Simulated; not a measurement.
```xyz
2
Lattice="0.000 3.109 3.109 3.109 0.000 3.109 3.109 3.109 0.000" Properties=species:S:1:pos:R:3 pbc="T T T" subject="PbSe (Clausthalite, Fm-3m): relaxing the cell for a phonon run" method="DFT PBE, scalar-relativistic, plane waves, norm-conserving pseudopotentials" program="unnamed code" settings_of_one_run="cutoff 1170.09 eV, 16×16×16 k-mesh, fixed occupations, PAW set nc" cost="4 runs, 43 s in all on 4 threads of Intel Xeon Platinum 8488C (Sapphire Rapids), shared host (the runs of this entry)" notes="Spin-orbit coupling is left out, which can matter for the heavy elements here." space_group_after_relaxation_within_0p01_a="Fm-3m" lattice_constant_a="6.219 Å" lattice_constant_b="6.219 Å" lattice_constant_c="6.219 Å" volume_per_atom="30.1 Å³" gap_on_the_k_mesh="0.438 eV"
Pb    0.000    0.000    0.000
Se    3.109    3.109    3.109
```

[Logs are printed without paths, hosts, clocks, repeated set-up lines and the standing remarks that a program may print on its own settings, such as how far it seeks lower states.]

[Hosts, paths, dates, database ids (printed as entryN), source tags and the programs' standing remarks are cut or masked in the printed files.]
